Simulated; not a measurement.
## Quasi-harmonic thermodynamics of ZnCu (Pm-3m)

Symmetry: Pm-3m, No. 221, cubic system. The conventional cell has a = 2.911 Å, b = 2.911 Å, c = 2.911 Å, α = 90.00°, β = 90.00°, γ = 90.00°. Nearest to Zn lie 8 Cu at 2.52 Å. Nearest to Cu lie 8 Zn at 2.52 Å. Farther neighbours are not listed.

```xyz
2
Lattice="2.9105 0.0000 0.0000 0.0000 2.9105 0.0000 0.0000 0.0000 2.9105" Properties=species:S:1:pos:R:3 pbc="T T T"
Zn    1.4553    1.4553    1.4553
Cu    0.0000    0.0000    0.0000
```

| Property | Result |
| --- | --- |
| method | DFT PBE+D3(BJ), scalar-relativistic, plane waves, PAW |
| program | unnamed code |
| settings of one run | cutoff 487.2 eV, 16×16×16 k-mesh, Methfessel-Paxton occupations, smearing width 0.2 eV, search for lower states off, highest temperature 850 K, 4×4×4 q-mesh, PAW set soft 2 |
| cost | 5 runs, 51 min in all on 8 threads of Arm Neoverse V1, shared host (the runs of this entry) |
| notes | The program’s warnings: thermal expansion settings. C_P at room temperature is 100 % of the classical 3R an atom; C_V is 96 %, and the rest is expansion work. In this metal the study includes the electrons’ free energy, which adds a term that grows with temperature, so the heat capacities need not level off at 3R. |
| settings of these figures | PBE+D3(BJ), 487.2 eV, k 16×16×16, q 4×4×4 |
| volume expansion coefficient at 298 K | 61.06 1e-6/K |
| C_P at 298 K | 24.95 J/mol-atom/K |
| entropy at 298 K | 36.77 J/mol-atom/K |
| isothermal bulk modulus at 298 K | 120.3 GPa |
| Grüneisen parameter at 298 K | 2.320 |
| volume at 298 K | 12.55 Å³/atom |
| principal linear expansion coefficients at 298 K | 20.35, 20.35, 20.35 1e-6/K |

Near room temperature ZnCu expands by 61.1 × 10⁻⁶/K in volume by PBE+D3(BJ), with C_P = 25.0 J/(mol K) per mole of atoms and B_T = 120 GPa. From 750 K up the cell lies outside the strains at which phonons were computed, so those rows are extrapolated.

[Logs are printed without paths, hosts, clocks, repeated set-up lines and the standing remarks that a program may print on its own settings, such as how far it seeks lower states.]

[Hosts, paths, dates, database ids (printed as entryN), source tags and the programs' standing remarks are cut or masked in the printed files.]

[A step with changed settings may run another functional than the one named; its input shows which.]
